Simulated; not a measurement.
**A ladder of settings on I4/m (COD entry) Ti5Te4, size series (72 atoms)**

One fixed geometry of I4/m (COD entry) Ti5Te4, size series (72 atoms) is solved on a ladder of settings. A setting counts as converged where the r.m.s. difference of forces stays under 1 % of the r.m.s. force.

Main program and level: unnamed code; Kohn-Sham DFT, PBE, PAW (set soft_2, large core), plane waves.

### Step 1. The structure

The cell holds 72 atoms: 40 Ti and 32 Te. Its edges and angles: a = 10.164 Å, b = 10.164 Å, c = 15.088 Å, α = 90.0°, β = 90.0°, γ = 90.0°. It derives from Ti5Te4 (I4/m, COD entry), repeated 1×1×4. I4/m (COD entry) Ti5Te4 (cell 10.16, 10.16, 3.772, 90, 90, 90), 1 x 1 x 4 conventional cells; every coordinate displaced by a Gaussian of 0.05 Å.

Before any run, some limits are plain. The main run has no spin polarisation, so moments on Ti can't form in it, and no Hubbard term. The Brillouin zone is sampled at Γ only, in a cell whose shortest periodic width is 10 Å. Spin–orbit coupling is left out, which matters for the levels of the heavy elements.

### Step 2. Plane-wave single point

The first run fixes the reference, at a cutoff of 420 eV.

input.yaml

```yaml
crystal:
  lattice:
    - [10.164, 0.0, 0.0]
    - [0.0, 10.164, 0.0]
    - [0.0, 0.0, 15.088]
  atoms:
    - { symbol: Ti, position: [0.99944, 0.00077, 0.99988] }
    - { symbol: Ti, position: [0.50951, 0.50287, 0.12704] }
    - { symbol: Ti, position: [0.31763, 0.62216, 0.99833] }
    - { symbol: Ti, position: [0.68054, 0.37745, 0.99358] }
    - { symbol: Ti, position: [0.37932, 0.31591, 0.99789] }
    - { symbol: Ti, position: [0.61609, 0.6824, 0.00525] }
    - { symbol: Ti, position: [0.80957, 0.12225, 0.11638] }
    - { symbol: Ti, position: [0.19093, 0.88187, 0.12554] }
    - { symbol: Ti, position: [0.87777, 0.81224, 0.12482] }
    - { symbol: Ti, position: [0.12395, 0.1779, 0.12703] }
    - { symbol: Te, position: [0.06174, 0.71875, 0.99939] }
    - { symbol: Te, position: [0.94532, 0.27977, 0.99764] }
    - { symbol: Te, position: [0.27764, 0.05153, 0.00554] }
    - { symbol: Te, position: [0.71871, 0.93516, 0.00103] }
    - { symbol: Te, position: [0.55961, 0.2174, 0.11559] }
    - { symbol: Te, position: [0.43445, 0.78801, 0.12246] }
    - { symbol: Te, position: [0.77981, 0.55921, 0.12677] }
    - { symbol: Te, position: [0.2209, 0.44395, 0.12785] }
    - { symbol: Ti, position: [0.00026, 0.99573, 0.24795] }
    - { symbol: Ti, position: [0.50513, 0.50912, 0.37764] }
    - { symbol: Ti, position: [0.31383, 0.62449, 0.25126] }
    - { symbol: Ti, position: [0.69276, 0.37612, 0.25195] }
    - { symbol: Ti, position: [0.38097, 0.30476, 0.24946] }
    - { symbol: Ti, position: [0.62991, 0.6821, 0.25315] }
    - { symbol: Ti, position: [0.81512, 0.12157, 0.37289] }
    - { symbol: Ti, position: [0.18675, 0.87405, 0.37204] }
    - { symbol: Ti, position: [0.88651, 0.81305, 0.3796] }
    - { symbol: Ti, position: [0.11889, 0.18417, 0.3756] }
    - { symbol: Te, position: [0.05803, 0.72736, 0.24632] }
    - { symbol: Te, position: [0.94279, 0.28301, 0.24683] }
    - { symbol: Te, position: [0.27982, 0.05736, 0.24767] }
    - { symbol: Te, position: [0.71875, 0.93438, 0.24471] }
    - { symbol: Te, position: [0.56375, 0.2271, 0.36996] }
    - { symbol: Te, position: [0.43954, 0.77648, 0.37826] }
    - { symbol: Te, position: [0.77921, 0.56345, 0.3731] }
    - { symbol: Te, position: [0.22648, 0.43855, 0.37653] }
    - { symbol: Ti, position: [0.00092, 0.00492, 0.50045] }
    - { symbol: Ti, position: [0.49118, 0.49969, 0.62232] }
    - { symbol: Ti, position: [0.31422, 0.62436, 0.49504] }
    - { symbol: Ti, position: [0.6884, 0.3776, 0.49532] }
    - { symbol: Ti, position: [0.37474, 0.30836, 0.50451] }
    - { symbol: Ti, position: [0.62804, 0.68333, 0.50539] }
    - { symbol: Ti, position: [0.81878, 0.12381, 0.62648] }
    - { symbol: Ti, position: [0.18979, 0.87684, 0.62758] }
    - { symbol: Ti, position: [0.87805, 0.81534, 0.62723] }
    - { symbol: Ti, position: [0.11806, 0.17515, 0.62662] }
    - { symbol: Te, position: [0.05545, 0.71752, 0.49362] }
    - { symbol: Te, position: [0.94387, 0.28081, 0.49806] }
    - { symbol: Te, position: [0.28198, 0.05973, 0.49517] }
    - { symbol: Te, position: [0.72033, 0.93436, 0.49843] }
    - { symbol: Te, position: [0.55819, 0.21707, 0.62257] }
    - { symbol: Te, position: [0.44319, 0.78124, 0.62489] }
    - { symbol: Te, position: [0.78498, 0.55941, 0.62113] }
    - { symbol: Te, position: [0.22147, 0.44187, 0.63148] }
    - { symbol: Ti, position: [0.00544, 0.00036, 0.74654] }
    - { symbol: Ti, position: [0.504, 0.49627, 0.87304] }
    - { symbol: Ti, position: [0.30208, 0.63276, 0.74808] }
    - { symbol: Ti, position: [0.68227, 0.37801, 0.74839] }
    - { symbol: Ti, position: [0.37893, 0.30918, 0.75149] }
    - { symbol: Ti, position: [0.62977, 0.69004, 0.75572] }
    - { symbol: Ti, position: [0.81229, 0.12493, 0.87761] }
    - { symbol: Ti, position: [0.1845, 0.87198, 0.87447] }
    - { symbol: Ti, position: [0.87371, 0.81106, 0.87017] }
    - { symbol: Ti, position: [0.11996, 0.17754, 0.87318] }
    - { symbol: Te, position: [0.05848, 0.71478, 0.74537] }
    - { symbol: Te, position: [0.93645, 0.28022, 0.74525] }
    - { symbol: Te, position: [0.28201, 0.06615, 0.75244] }
    - { symbol: Te, position: [0.71836, 0.93937, 0.75303] }
    - { symbol: Te, position: [0.56222, 0.21377, 0.87602] }
    - { symbol: Te, position: [0.4473, 0.7783, 0.87371] }
    - { symbol: Te, position: [0.77489, 0.56243, 0.87226] }
    - { symbol: Te, position: [0.22212, 0.43946, 0.87225] }
kpoints:
  mp_grid: { grid: [1, 1, 1] }
hamiltonian:
  xc: pbe
  pseudopotentials: { kind: paw, core: large }
scf:
  occupations: { method: fermi_dirac, width: 0.025 }
output:
  forces: true
  stress: true
  populations: true
  dos:
    method: { smearing: { sigma: 0.08 } }
    de: 0.1
    projected: { site_lists: { Te: [Te], Ti: [Ti] } }
  eigenvalues: true
  write_density: true
  write_potential: true
  volumetric_format: npy
  elf: true
```

Command:

```console
dft run input.yaml --threads 4 --pin off --max-ram 8192MiB --backend cpu --events-out ev --progress --plain --runs-dir out
```

Numbers of over 12 decimals in the logs are rounded to 6 here.

What it wrote:

```text
Engine: dft, x86_64-unknown-linux-gnu
Pseudopotentials: kind: paw
Pseudopotential: Ti, paw, valence charge 12, recommended cutoff 420 eV (normal), Ti.paw
Pseudopotential: Te, paw, valence charge 6, recommended cutoff 420 eV (normal), Te.paw#standard-large-core
[... 5 lines on functional and potentials left out ...]
Crystal: 72 atoms, lattice volume = 1558.694 Å³
Basis set: ecut = 420 eV, 30395 PW (Γ), exchange–correlation on 144×144×216 points (8 copies of the dense FFT grid, shifted against one another)
Bands: 408, of which v1, the nominal top of the filled ones, is band 336 counted from 1 (335 counted from 0)
Symmetry: 1 space group operations
Space group: P1 (ITA 1), of the structure as read, at distance tolerance 1.2e-4 Å
k-points: 1
[... 5 lines on functional and potentials left out ...]
Initial density: superposition of atomic densities (chi_scale 0.1, normalization cell, long waves kept (reshape's long-wave potential 0.10 eV rms))
Initial wavefunctions: pseudopotential atomic-orbital guess
Functional: x = pbe(κ = 0.804, μ = 0.219515), c = pbe(β = 0.066725)
SCF iter   1: F=—  HF=-258343.337997 eV  |F-HF|=—  |Δ(HF+E_count)|=         —  Δρ=9.17e-2  dr2=6.67e2  ethr=3.10e-3  ⟨swp⟩=7.0  Hψ=1740  notcnv=0  defer=1
preconditioner: auto → Kerker (q_TF=auto, 2.371 Å⁻¹)  [metal: Δε(μ)=0.028 eV  Ē_g=4.754 eV  σ=0.025 eV  W_gap=0.27  n_scr=342 (ndim 8)  ℏωp=17.6 eV  f_vac=0.000  D(μ)=93.29/eV (n_scr^D=934)]
SCF iter   2: F=—  HF=-258301.081385 eV  |F-HF|=—  |Δ(HF+E_count)|=    4.23e1  Δρ=4.52e-2  dr2=2.09e2  ethr=3.10e-3  ⟨swp⟩=3.0  Hψ=685  notcnv=0  defer=30
SCF iter   3: F=—  HF=-258278.743062 eV  |F-HF|=—  |Δ(HF+E_count)|=    2.23e1  Δρ=1.75e-2  dr2=2.14e1  ethr=3.10e-3  ⟨swp⟩=3.0  Hψ=1291  notcnv=0  defer=37
SCF iter   4: F=—  HF=-258275.694059 eV  |F-HF|=—  |Δ(HF+E_count)|=    3.05e0  Δρ=7.13e-3  dr2=3.02e0  ethr=3.10e-3  ⟨swp⟩=4.0  Hψ=630  notcnv=0  defer=36
SCF iter   5: F=—  HF=-258275.267586 eV  |F-HF|=—  |Δ(HF+E_count)|=   4.26e-1  Δρ=4.18e-3  dr2=7.04e-1  ethr=4.49e-4  ⟨swp⟩=3.0  Hψ=552  notcnv=0  defer=36
SCF iter   6: F=—  HF=-258275.226547 eV  |F-HF|=—  |Δ(HF+E_count)|=   4.10e-2  Δρ=1.50e-3  dr2=7.89e-2  ethr=1.05e-4  ⟨swp⟩=2.0  Hψ=504  notcnv=0  defer=36
SCF iter   7: F=—  HF=-258275.230626 eV  |F-HF|=—  |Δ(HF+E_count)|=   4.08e-3  Δρ=5.40e-4  dr2=9.48e-3  ethr=1.17e-5  ⟨swp⟩=2.0  Hψ=551  notcnv=0  defer=36
SCF iter   8: F=—  HF=-258275.232566 eV  |F-HF|=—  |Δ(HF+E_count)|=   1.94e-3  Δρ=2.44e-4  dr2=1.62e-3  ethr=1.41e-6  ⟨swp⟩=2.0  Hψ=549  notcnv=0  defer=36
SCF iter   9: F=—  HF=-258275.232787 eV  |F-HF|=—  |Δ(HF+E_count)|=   2.21e-4  Δρ=9.21e-5  dr2=2.24e-4  ethr=2.40e-7  ⟨swp⟩=2.0  Hψ=517  notcnv=0  defer=36
SCF iter  10: F=—  HF=-258275.232887 eV  |F-HF|=—  |Δ(HF+E_count)|=   9.98e-5  Δρ=2.64e-5  dr2=2.12e-5  ethr=3.34e-8  ⟨swp⟩=2.0  Hψ=519  notcnv=0  defer=36
SCF iter  11: F=—  HF=-258275.234245 eV  |F-HF|=—  |Δ(HF+E_count)|=   1.36e-3  Δρ=1.00e-5  dr2=4.66e-6  ethr=3.16e-9  ⟨swp⟩=2.0  Hψ=589  notcnv=0  defer=36
SCF iter  12: F=—  HF=-258275.234246 eV  |F-HF|=—  |Δ(HF+E_count)|=   4.78e-7  Δρ=5.04e-6  dr2=1.33e-6  ethr=6.93e-10  ⟨swp⟩=2.0  Hψ=525  notcnv=0  defer=36
SCF iter  13: F=—  HF=-258275.234246 eV  |F-HF|=—  |Δ(HF+E_count)|=   1.55e-8  Δρ=2.85e-6  dr2=3.81e-7  ethr=1.97e-10  ⟨swp⟩=2.0  Hψ=524  notcnv=0  defer=36
SCF iter  14: F=-258275.234246 eV  HF=-258275.234246 eV  |F-HF|=3.96e-8  |Δ(HF+E_count)|=   5.97e-9  Δρ=1.36e-6  dr2=7.19e-8  ethr=1.49e-11  ⟨swp⟩=24.0  Hψ=3585  notcnv=0
SCF 1 converged in 14 iterations: F = -258275.234246 eV  dr2 = 7.19e-8
  greatest PAW one-centre occupation: 0.999 electrons in one spin orbital (limit 2), on the Ti atom at site 37 (counted from 0), in its partial waves of l = 0
SCF converged after 14 iterations
Free energy (F): -258275.234246 eV
Harris-Foulkes:  -258275.234246 eV  (|F-HF|=3.96e-8)
Internal energy: -258274.980854 eV  (E = F + TS)
E sigma→0 (E₀):  -258275.107550 eV
Entropy (-TS):   -0.253391 eV (-3.519 meV/atom)
Fermi energy:    11.115017 eV
--- Per-component energies (eV) ---
  E_band       = -6708.108100
  E_kinetic    = 13104.026480
  E_local      = -53073.232684  (includes V_loc(G=0)·N_el)
  E_nonlocal   = 1608.242238
  E_hartree    = 23062.297827
  E_xc         = -15233.160956
  E_vxc        = -7541.528997  (∫ρ·V_xc dr)
  E_paw        = -183955.536207  (= ΣΔE_a)
  E_vpaw       = -6930.188410  (= ΣTr[D̂ρ^β])
  E_aug_tail   = 0.004877  (compensation charges beyond the density's cutoff)
  E_ewald      = -43787.622430
  E_smearing   = -0.253391  (= −TS)
  E_closure    = -0.000000  (closes the sum)
  Σ components = -258275.234246   (vs F -258275.234246, Δ=0.00e0)
--- Forces (eV/Å), atoms counted from 1 ---
  atom   1  Ti    -0.20715015    -0.30411628    -0.11531551
  atom   2  Ti    -1.07938161    -0.32187450     0.08292916
  atom   3  Ti    -0.03340712     0.00106270     0.08898936
  atom   4  Ti     0.75493554     0.11490050     0.39523952
  atom   5  Ti    -0.27654759    -0.06013452     0.06332683
  atom   6  Ti     0.36170599     0.05626817    -0.38116464
  atom   7  Ti     0.44557676     0.05716102     0.54213900
  atom   8  Ti    -0.71043160    -0.72193002     0.01978749
  atom   9  Ti    -0.06805394    -0.06723335    -0.39607963
  atom  10  Ti    -0.20609314     0.70845442    -0.26844182
  atom  11  Te    -0.32525076    -0.05551163     0.10923993
  atom  12  Te    -0.16676437     0.35885769     0.19727972
  atom  13  Te     0.51399285     0.67647407    -1.17741052
  atom  14  Te     0.01745450     0.13201204    -0.32136621
[...]
atom  71  Te     0.78689288    -0.61016058     0.66665125
  atom  72  Te    -0.19089199     0.03032211     0.16222161
  max |Σ_I F_I| component: 2.72e-5 eV/Å
--- Stress (GPa, compression-positive) ---
        1.271369      -0.243565       0.227959
       -0.243565       0.859927      -0.313353
        0.227959      -0.313353       0.477148
  P = ⅓ Tr σ = 0.8695 GPa (8.695 kbar)
--- Band table (eV) ---
  k-point 0: bands = ["-46.0781", "-46.0773", "-46.0483", "-46.0407", [... 392 levels ...], "12.6094", "12.6330", "12.6463", "12.6508", "12.6663", "12.6725", "12.6829", "12.6998", "12.7044", "12.7215", "12.7318", "12.7505"]
--- Löwdin populations: 72 sites ---
  site symbol       q [e]
     0     Ti     11.7478
     1     Ti     11.7384
     2     Ti     11.7021
[...]
71     Te      6.1417
  spilling = 0.010980 (of n_electrons = 672.000000)
```

It took 19 s on 4 threads of AMD EPYC 9R45, shared host; peak memory 2.1 GiB.

The column dr2 measures how far the density is from self-consistency, as an energy; F and HF (Harris–Foulkes) agree once it is small.

The program notes that potentials were chosen by core size.

The run gave:

| Property | Result |
| --- | --- |
| free energy | -258275.2342 eV |
| free energy per atom | -3587.1560 eV/atom |
| SCF cycles | 14 |
| pressure | 0.8695 GPa |
| r.m.s. force component | 0.4657 eV/Å |
| longest force | 1.536 eV/Å |
| Fermi energy | 11.12 eV |
| levels partly filled by over 2 per cent | 10 |
| spilling of the projection | 0.01098 |

The r.m.s. force component of 0.47 eV/Å and the pressure of 0.87 GPa set the scale for the differences below.

### Step 3. Cutoff 350 eV

A lower cutoff means fewer plane waves; the question is what that does to the forces. It goes from 420 to 350 eV.

input.yaml: that of step 2 with these lines changed.

```diff
@@ -17,3 +17,3 @@
   stress: true
-  populations: true
+  populations: intrinsic
   dos:
@@ -23,5 +23,3 @@
   eigenvalues: true
-  write_density: true
-  write_potential: true
-  volumetric_format: npy
-  elf: true
+basis:
+  ecutwfc: "350 eV"
```

What it wrote:

```text
Warning: basis.ecutwfc = 350 eV is below the records' recommended 420 eV, and the density's cutoff is lower with it unless basis.ecutrho_ratio is high enough to keep the records' density cutoff: compare with a run at a higher cutoff
[...]
Crystal: 72 atoms, lattice volume = 1558.694 Å³
Basis set: ecut = 350 eV, 23211 PW (Γ), exchange–correlation on 128×128×192 points (8 copies of the dense FFT grid, shifted against one another)
Bands: 408, of which v1, the nominal top of the filled ones, is band 336 counted from 1 (335 counted from 0)
Symmetry: 1 space group operations
[...]
k-points: 1
[...]
SCF iter   1: F=—  HF=-258342.861904 eV  |F-HF|=—  |Δ(HF+E_count)|=         —  Δρ=9.17e-2  dr2=6.67e2  ethr=3.10e-3  ⟨swp⟩=7.0  Hψ=1700  notcnv=0  defer=1
[...]
SCF iter  13: F=—  HF=-258274.765405 eV  |F-HF|=—  |Δ(HF+E_count)|=   2.97e-9  Δρ=2.82e-6  dr2=3.26e-7  ethr=1.75e-10  ⟨swp⟩=2.0  Hψ=517  notcnv=0  defer=36
SCF iter  14: F=-258274.765405 eV  HF=-258274.765405 eV  |F-HF|=4.02e-8  |Δ(HF+E_count)|=   5.15e-9  Δρ=1.39e-6  dr2=7.06e-8  ethr=1.49e-11  ⟨swp⟩=18.0  Hψ=2162  notcnv=0
SCF 1 converged in 14 iterations: F = -258274.765405 eV  dr2 = 7.06e-8
[...]
SCF converged after 14 iterations
Free energy (F): -258274.765405 eV
[...]
Internal energy: -258274.512046 eV  (E = F + TS)
E sigma→0 (E₀):  -258274.638726 eV
Entropy (-TS):   -0.253359 eV (-3.519 meV/atom)
Fermi energy:    11.114482 eV
[...]
Σ components = -258274.765405   (vs F -258274.765405, Δ=0.00e0)
--- Forces (eV/Å), atoms counted from 1 ---
  atom   1  Ti    -0.20706165    -0.30490507    -0.11593794
  atom   2  Ti    -1.07982656    -0.32252522     0.08327803
  atom   3  Ti    -0.03315663    -0.00043072     0.08832690
  atom   4  Ti     0.75430668     0.11447409     0.39462086
[...]
atom  72  Te    -0.19033944     0.02951013     0.16100747
  max |Σ_I F_I| component: 2.65e-5 eV/Å
--- Stress (GPa, compression-positive) ---
        1.277607      -0.242952       0.228101
       -0.242952       0.866559      -0.313931
        0.228101      -0.313931       0.486737
  P = ⅓ Tr σ = 0.8770 GPa (8.770 kbar)
--- Band table (eV) ---
[...]
--- intrinsic populations: 72 sites ---
  site symbol       q [e]
     0     Ti     11.8786
     1     Ti     11.8678
     2     Ti     11.8308
[...]
71     Te      6.2117
  spilling = -0.000000 (of n_electrons = 672.000000)
```

Run time: 12 s. Hardware: 4 threads; peak memory 1.7 GiB.

The program notes that the cutoff lies under the one recommended for these potentials.

Forces differ from the reference by 0.83 meV/Å r.m.s., 0.18 % of their size, well within a tolerance of 1 %; the energy by +6.5 meV/atom.

### Step 4. Functional BLYP

BLYP pairs Becke exchange with LYP correlation, a common choice for molecules and liquids; it tends to underbind solids.

This step: Kohn-Sham DFT, BLYP, PAW (set soft_2, large core), plane waves.

input.yaml, the sections that differ from step 3:

```yaml
hamiltonian:
  xc: blyp
  pseudopotentials: { kind: paw, core: large }
output:
  forces: true
  stress: true
  populations: true
  dos:
    method: { smearing: { sigma: 0.15 } }
    de: 0.1
    projected: { site_lists: { Te: [Te], Ti: [Ti] } }
  eigenvalues: true
# crystal, kpoints, scf: as in step 3
# basis: removed
```

What it wrote:

```text
[...]
Crystal: 72 atoms, lattice volume = 1558.694 Å³
Basis set: ecut = 420 eV, 30395 PW (Γ), exchange–correlation on 144×144×216 points (8 copies of the dense FFT grid, shifted against one another)
Bands: 408, of which v1, the nominal top of the filled ones, is band 336 counted from 1 (335 counted from 0)
Symmetry: 1 space group operations
[...]
k-points: 1
[...]
SCF iter   1: F=—  HF=-259136.730201 eV  |F-HF|=—  |Δ(HF+E_count)|=         —  Δρ=9.98e-2  dr2=7.27e2  ethr=3.10e-3  ⟨swp⟩=7.0  Hψ=1726  notcnv=0
[...]
SCF iter  13: F=—  HF=-259067.545803 eV  |F-HF|=—  |Δ(HF+E_count)|=   6.91e-8  Δρ=2.28e-6  dr2=2.79e-7  ethr=1.67e-10  ⟨swp⟩=2.0  Hψ=514  notcnv=0  defer=37
SCF iter  14: F=-259067.545803 eV  HF=-259067.545803 eV  |F-HF|=4.03e-8  |Δ(HF+E_count)|=   2.28e-8  Δρ=1.28e-6  dr2=5.84e-8  ethr=1.49e-11  ⟨swp⟩=20.0  Hψ=2339  notcnv=0
SCF 1 converged in 14 iterations: F = -259067.545803 eV  dr2 = 5.84e-8
[...]
SCF converged after 14 iterations
Free energy (F): -259067.545803 eV
[...]
Internal energy: -259067.280346 eV  (E = F + TS)
E sigma→0 (E₀):  -259067.413074 eV
Entropy (-TS):   -0.265456 eV (-3.687 meV/atom)
Fermi energy:    11.556283 eV
[...]
Σ components = -259067.545803   (vs F -259067.545803, Δ=0.00e0)
--- Forces (eV/Å), atoms counted from 1 ---
  atom   1  Ti    -0.21464325    -0.26731312    -0.12126514
  atom   2  Ti    -1.05515343    -0.27808344     0.08425268
  atom   3  Ti    -0.00899706    -0.07357285     0.09811266
  atom   4  Ti     0.69490055     0.18992379     0.37915375
[...]
atom  72  Te    -0.22630435     0.00741219     0.19047345
  max |Σ_I F_I| component: 2.44e-5 eV/Å
--- Stress (GPa, compression-positive) ---
        6.089549      -0.271648       0.239425
       -0.271647       5.652409      -0.303424
        0.239425      -0.303424       5.851236
  P = ⅓ Tr σ = 5.8644 GPa (58.644 kbar)
--- Band table (eV) ---
[...]
--- Löwdin populations: 72 sites ---
  site symbol       q [e]
     0     Ti     11.7608
     1     Ti     11.7517
     2     Ti     11.7050
[...]
71     Te      6.1708
  spilling = 0.009407 (of n_electrons = 672.000000)
```

Run time: 16 s. Hardware: 4 threads; peak memory 2.1 GiB.

Forces differ from the reference by 46 meV/Å r.m.s., 9.8 % of their size; the pressure by +5.0 GPa.

(Part 1 of 2 ends here.)

[Logs are printed without paths, hosts, clocks, repeated set-up lines and the standing remarks that a program may print on its own settings, such as how far it seeks lower states.]

[Hosts, paths, dates, database ids (printed as entryN), source tags and the programs' standing remarks are cut or masked in the printed files.]
